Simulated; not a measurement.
**AlN (P6_3mc): C_N, q = +1**

Aim: the structure, spin and electronic states of C_N in AlN (P6_3mc) with charge +1. The model is a cell of 128 host atoms with 1 N taken out and 1 C put in.

Program: an electronic-structure code. Level of theory: plane-wave PAW DFT, PBEsol and HSE06 form with 0.33 exact exchange; relaxation and single points of a defect supercell at fixed charge in a uniform background. Results are calculated unless marked as measured.

Report form: the programs' logs are mostly left out.

In doubt: the hybrid run may have settled on a false gap or state (step 4), so the values of those runs are not to be relied on.

### Step 1. Set-up

The cell holds 128 atoms: 64 Al, 63 N and 1 C. Cell: a = 14.644 Å, b = 14.644 Å, c = 11.718 Å, α = 125.1°, β = 125.1°, γ = 94.5°. It derives from AlN (space group P6_3mc). Nearest the centre at fractional (0.554, 0.637, 0.750): C121 at 0.00 Å, Al102 at 1.89 Å, Al55 at 1.89 Å, Al117 at 1.89 Å, Al51 at 1.90 Å, N112 at 3.06 Å, N32 at 3.06 Å, N125 at 3.06 Å. The cell carries charge +1.

Screening for the image-charge correction: ε∞ = (4.48, 4.48, 4.71), ε0 = (8.13, 8.13, 9.66), computed on the host (DFPT, PBEsol).

The cell's shortest repeat is 11.7 Å.

### Step 2. Geometry, PBEsol

Random displacements of about 0.05 Å break the site symmetry at the start, so that the relaxation can reach a distorted minimum if there is one. Forces are taken at one point at (¼, ¼, ¼). The cell holds 1 electron fewer than the neutral one, with a uniform background that keeps it neutral on the whole.

A first try with fixed occupations did not converge (60 cycles in all, 2.7 s). This run has a Fermi–Dirac width of 0.01 eV.

Input file qp1.relax_smeared/input.yaml:

```yaml
crystal:
  lattice:
    - [-4.65754545, 2.68903506, 4.96845433]
    - [4.65754545, -2.68903506, 4.96845433]
    - [1.55251512, 2.68903512, -4.96845433]
  atoms:
    - { symbol: Al, position: [0.416159, 0.082825, 0.0] }
    - { symbol: Al, position: [0.416159, 0.582825, 0.5] }
    - { symbol: Al, position: [0.916159, 0.082825, 0.5] }
    - { symbol: Al, position: [0.916159, 0.582825, 0.0] }
    - { symbol: Al, position: [0.332825, 0.166159, 0.5] }
    - { symbol: Al, position: [0.332825, 0.666159, 0.0] }
    - { symbol: Al, position: [0.832825, 0.166159, 0.0] }
    - { symbol: Al, position: [0.832825, 0.666159, 0.5] }
    - { symbol: "N", position: [0.107175, 0.273841, 0.5] }
    - { symbol: "N", position: [0.107175, 0.773841, 0.0] }
    - { symbol: "N", position: [0.607175, 0.273841, 0.0] }
    - { symbol: "N", position: [0.607175, 0.773841, 0.5] }
    - { symbol: "N", position: [0.023841, 0.357175, 0.0] }
    - { symbol: "N", position: [0.023841, 0.857175, 0.5] }
    - { symbol: "N", position: [0.523841, 0.357175, 0.5] }
    - { symbol: "N", position: [0.523841, 0.857175, 0.0] }
  supercell: [2, 2, 2]
  defects: [{ substitution: { at: 120, symbol: C } }]
total_charge: 1
basis:
  ecutwfc: 420
  xc_grid: 2
hamiltonian:
  xc: pbesol
kpoints:
  mp_grid: { grid: [1, 1, 1], shift: [0.25, 0.25, 0.25] }
scf:
  occupations: { method: fermi_dirac, width: 0.01 }
  max_iter: 60
output:
  forces: true
  charged_corrections:
    epsilon: [4.48, 4.48, 4.71]
    static_epsilon: [8.13, 8.13, 9.66]
    defect_position: [0.553512, 0.636845, 0.75]
relax:
  f_tol: 0.02
  max_steps: 60
  random_displacement: { amplitude: 0.05, seed: 13 }
checkpoint:
  write: "../qp1.relax_smeared.run"
  compress: false
  write_wavefunctions: true
  write_every: 100000
```

Started as:

```
> dft run input.yaml --threads 10 --pin off --max-ram 65945MiB --backend cuda --events-out ev --progress --plain --runs-dir out
```

Elapsed: 13 s, on 1 × NVIDIA H100 80GB HBM3 with 10 threads of AMD EPYC 7R13 (Zen 3), shared host; peak memory 1.8 GiB; 42 s of CPU time.

Relaxation path:

```csv
step,energy less that of the first step (eV),largest force component (eV/Å)
1,0.0000,2.9822
2,-2.5834,1.7808
3,-3.8902,0.4086
4,-3.9249,0.4242
5,-3.9506,0.1205
6,-3.9537,0.0900
7,-3.9568,0.0295
8,-3.9570,0.0233
9,-3.9572,0.0035
```

The atoms that moved most (Å, from the sites as typed, ahead of the random displacement, the mean shift of all atoms taken out):

```csv
atom,dx,dy,dz,length
C121,0.003,-0.002,0.160,0.160
Al51,-0.005,0.005,-0.115,0.116
Al117,-0.092,0.053,-0.027,0.110
Al102,0.091,0.053,-0.018,0.107
Al55,0.000,-0.105,-0.015,0.106
N108,0.025,0.039,-0.001,0.047
N12,-0.021,-0.041,0.000,0.046
N106,0.046,0.001,-0.002,0.046
```

The largest force component ends at 0.0035 eV/Å, within the tolerance of 0.02 eV/Å. The energy fell by 3.96 eV, counted from the randomly displaced start.

Neighbours of C121 at the end:

```csv
atom,distance (Å)
Al55,1.940
Al102,1.940
Al117,1.944
Al51,2.173
Al114,2.886
N127,2.936
N112,2.942
N125,2.944
```

### Step 3. Single point

Defect states can disperse in a cell of this size, so the energy is taken again at a 2×2×2 shifted mesh, on the relaxed structure. This run also reports how far each state near the gap is spread.

The sampling is now a 2×2×2 shifted mesh.

Input file qp1.semi/input.yaml:

```yaml
crystal:
  checkpoint: "../qp1.relax_smeared.run"
  host: checkpoint
total_charge: 1
basis:
  ecutwfc: 420
  xc_grid: 2
hamiltonian:
  xc: pbesol
kpoints:
  mp_grid: { grid: [2, 2, 2], shift: [0.5, 0.5, 0.5] }
scf:
  occupations: { method: fermi_dirac, width: 0.01 }
  max_iter: 60
output:
  forces: true
  charged_corrections:
    epsilon: [4.48, 4.48, 4.71]
    static_epsilon: [8.13, 8.13, 9.66]
    defect_position: [0.553512, 0.636845, 0.75]
  eigenvalues: true
  eigenstates: { localisation: true }
  populations: true
checkpoint:
  read: "../qp1.relax_smeared.run"
  write: "../qp1.semi.run"
  compress: false
  write_wavefunctions: false
  write_every: 100000
```

The job ended after 6.7 s (1 × NVIDIA H100 80GB HBM3 with 10 threads; peak memory 2.7 GiB; 39 s of CPU time).

Under PBEsol at a 2×2×2 shifted mesh the largest force component on this structure is 0.06 eV/Å.

From eigenstates.tsv, first k-point; energies on the run's zero. The participation number counts the atoms that a state is spread over, of 128; bands count from 0.

```csv
spin,band,energy (eV),occupation,participation,largest share on,share
both,249,6.786,2.00,64.2,N44,0.03
both,250,6.835,2.00,51.8,N60,0.03
both,251,6.841,2.00,57.6,N25,0.04
both,252,6.861,2.00,54.6,C121,0.08
both,253,7.043,2.00,9.2,C121,0.31
both,254,7.173,2.00,7.1,C121,0.34
both,255,7.304,0.00,6.4,C121,0.37
both,256,12.296,0.00,91.6,N28,0.03
both,257,12.347,0.00,105.5,N92,0.02
both,258,12.377,0.00,102.6,Al83,0.02
both,259,12.381,0.00,118.9,Al98,0.01
```

Under PBEsol at the first k-point of a 2×2×2 shifted mesh, the highest filled state is spread over 7 of 128 atoms, and the lowest empty one, 0.13 eV above it, is spread over 6 of 128 atoms.

Valence electrons by atom (Löwdin), nearest atoms first, with the excess over far atoms of the same element, which can also hold differences between inequivalent host sites (the log counts sites from 0):

```csv
atom,distance from the centre (Å),electrons,excess
C121,0.16,4.872,-
Al117,1.98,1.961,0.046
Al55,1.98,1.962,0.046
Al102,1.99,1.962,0.046
Al51,2.01,1.925,0.010
N32,3.04,5.975,-0.033
Al114,3.05,1.904,-0.011
N109,3.05,5.975,-0.033
```

### Step 4. Geometry, HSE06 form with 0.33 exact exchange

A change of functional changes the forces, most of all where a carrier localises, so the structure is relaxed again under HSE06 form with 0.33 exact exchange.

The sampling is now the zone centre alone.

Input file qp1.hrelax/input.yaml:

```yaml
crystal:
  checkpoint: "../qp1.relax_smeared.run"
  host: checkpoint
total_charge: 1
basis:
  ecutwfc: 420
  xc_grid: 2
hamiltonian:
  xc: { preset: hse06, exx: 0.33 }
kpoints:
  mp_grid: { grid: [1, 1, 1] }
scf:
  occupations: { method: fermi_dirac, width: 0.01 }
  max_iter: 60
output:
  forces: true
  charged_corrections:
    epsilon: [4.48, 4.48, 4.71]
    static_epsilon: [8.13, 8.13, 9.66]
    defect_position: [0.553512, 0.636845, 0.75]
relax:
  f_tol: 0.02
  max_steps: 40
  escape_saddle: false
checkpoint:
  read: "../qp1.relax_smeared.run"
  write: "../qp1.hrelax.run"
  compress: false
  write_wavefunctions: true
  write_every: 100000
```

Elapsed: 55 s, on 1 × NVIDIA H100 80GB HBM3 with 10 threads; peak memory 2.4 GiB.

Relaxation path:

```csv
step,energy less that of the first step (eV),largest force component (eV/Å)
1,0.0000,1.2687
2,-0.1010,0.9698
3,-0.2183,0.4001
4,-0.0668,0.9731
5,-0.2664,0.2528
6,-0.2909,0.1341
7,-0.3009,0.0913
8,-0.3009,0.0731
9,-0.3030,0.0171
10,-0.3030,0.0171
```

Relaxation step 4 was tried and not accepted.

The atoms that moved most (Å):

```csv
atom,dx,dy,dz,length
Al51,0.003,-0.004,-0.469,0.469
C121,-0.002,0.002,0.115,0.115
N28,-0.001,0.000,0.106,0.106
Al22,0.000,-0.068,-0.033,0.076
Al39,0.059,0.034,-0.033,0.075
Al24,-0.057,0.033,-0.034,0.074
N32,0.000,-0.022,-0.037,0.043
Al117,-0.018,0.011,0.037,0.042
```

The largest force component ends at 0.0171 eV/Å, within the tolerance of 0.02 eV/Å. The energy fell by 0.30 eV.

Neighbours of C121 at the end:

```csv
atom,distance (Å)
Al55,1.944
Al102,1.944
Al117,1.947
Al51,2.757
Al114,2.800
N112,2.854
N125,2.854
N127,2.858
```

### Step 5. Levels and charges at this geometry

This run also reports how far each state near the gap is spread.

Input file qp1.hyb/input.yaml:

```yaml
crystal:
  checkpoint: "../qp1.hrelax.run"
  host: checkpoint
total_charge: 1
basis:
  ecutwfc: 420
  xc_grid: 2
hamiltonian:
  xc: { preset: hse06, exx: 0.33 }
kpoints:
  mp_grid: { grid: [1, 1, 1] }
scf:
  occupations: { method: fermi_dirac, width: 0.01 }
  max_iter: 60
output:
  forces: true
  charged_corrections:
    epsilon: [4.48, 4.48, 4.71]
    static_epsilon: [8.13, 8.13, 9.66]
    defect_position: [0.553512, 0.636845, 0.75]
  eigenvalues: true
  eigenstates: { localisation: true }
  populations: true
checkpoint:
  read: "../qp1.hrelax.run"
  write: "../qp1.hyb.run"
  compress: false
  write_wavefunctions: false
  write_every: 100000
```

It took 9.7 s on 1 × NVIDIA H100 80GB HBM3 with 10 threads; peak memory 2.3 GiB.

Under HSE06 form with 0.33 exact exchange at the zone centre alone, the highest filled state is spread over 7 of 128 atoms, and the lowest empty one, 2.31 eV above it, is spread over 3 of 128 atoms.

### Step 6. Single point

The energy is taken again at one point at (¼, ¼, ¼), on the same structure.

The sampling is now one point at (¼, ¼, ¼).

qp1.hybq/input.yaml, as its differences from qp1.hyb/input.yaml of step 5:

```diff
@@ -10,3 +10,3 @@
 kpoints:
-  mp_grid: { grid: [1, 1, 1] }
+  mp_grid: { grid: [1, 1, 1], shift: [0.25, 0.25, 0.25] }
 scf:
@@ -21,7 +21,5 @@
   eigenvalues: true
-  eigenstates: { localisation: true }
-  populations: true
 checkpoint:
   read: "../qp1.hrelax.run"
-  write: "../qp1.hyb.run"
+  write: "../qp1.hybq.run"
   compress: false
```

The job ended after 13 s (1 × NVIDIA H100 80GB HBM3 with 10 threads; peak memory 3.8 GiB).

Under HSE06 form with 0.33 exact exchange at one point at (¼, ¼, ¼) the largest force component on this structure is 0.06 eV/Å. Filled and empty levels lie 2.34 eV apart.

From the caveats of place-levels on the HSE06 form with 0.33 exact exchange run of this state at one point at (¼, ¼, ¼), each cut to its opening words:

- charge +1: how wide its charge is, is not read beside other atoms or cores, and a band state would take no correction

### Step 7. Results

| Quantity | Value |
| --- | --- |
| charge | +1 |
| total moment | none, the run has no spin polarisation |
| energy over the lowest state of this charge, uncorrected | 0.40 eV |
| energy gained in the first finished relaxation of this state as set up | 3.96 eV, from the randomly displaced start |
| largest displacement from the ideal sites (HSE06 form with 0.33 exact exchange) | 0.59 Å, counted against the far atoms |
| neighbours of C121 (HSE06 form with 0.33 exact exchange) | Al 1.94, Al 1.94, Al 1.95, Al 2.76, Al 2.80, N 2.85, N 2.85, N 2.86 Å |
| correction by place-levels, image charge and alignment (HSE06 form with 0.33 exact exchange) | 0.18 eV |
| move of C121 off its site | 0.27 Å |
| highest filled state at the first k-point (PBEsol, 2×2×2 shifted mesh) | spread over 7 of 128 atoms |
| lowest empty state at the first k-point (PBEsol, 2×2×2 shifted mesh) | 0.13 eV above it, spread over 6 of 128 atoms |
| highest filled state at the first k-point (HSE06 form with 0.33 exact exchange, zone centre alone) | spread over 7 of 128 atoms |
| lowest empty state at the first k-point (HSE06 form with 0.33 exact exchange, zone centre alone) | 2.31 eV above it, spread over 3 of 128 atoms |

**Reading.** At charge +1 the cell relaxes by 3.96 eV from its start (a figure that depends in part on that start) in its first finished relaxation; after the last one (HSE06 form with 0.33 exact exchange) atoms stand up to 0.59 Å from the ideal sites; at the first k-point (PBEsol, 2×2×2 shifted mesh) the highest filled state is spread over 7 of 128 atoms and the lowest empty one lies 0.13 eV above it. place-levels (HSE06 form with 0.33 exact exchange) holds charge +1 at 2 μB (lowest) and 0 μB (0.37 eV over the lowest), and puts (+1/0) at 0.96 eV above the valence top, with a gap of 6.07 eV. Another run of this charge, with another spin or start, lies 0.40 eV lower under HSE06 form with 0.33 exact exchange at one point at (¼, ¼, ¼), so this is not the ground state. The energy fell by 3.957 eV from the randomly displaced start; against the sites as typed, C121 ends farthest off, by 0.16 Å, once the mean shift is taken out. Under HSE06 form with 0.33 exact exchange, first to last step the energy falls by 0.303 eV; the largest move, 0.47 Å, is that of Al51. Fixed occupations did not converge here, and a width of 0.01 eV did. What this leaves open (HSE06 form with 0.33 exact exchange results): sampling at the zone centre alone can move energies of charged and open-shell states by tenths of an eV or more in cells of this size.

[Logs are printed without paths, hosts, clocks, repeated set-up lines and the standing remarks that a program may print on its own settings, such as how far it seeks lower states.]

[Hosts, paths, dates, database ids (printed as entryN), source tags and the programs' standing remarks are cut or masked in the printed files.]

[A defect's name tells the site on which it was built; relaxed atoms can leave that site.]

[For some hosts the program warned that the k-mesh of the response run may be too coarse for force constants and the static dielectric constant; such warnings are not shown here.]
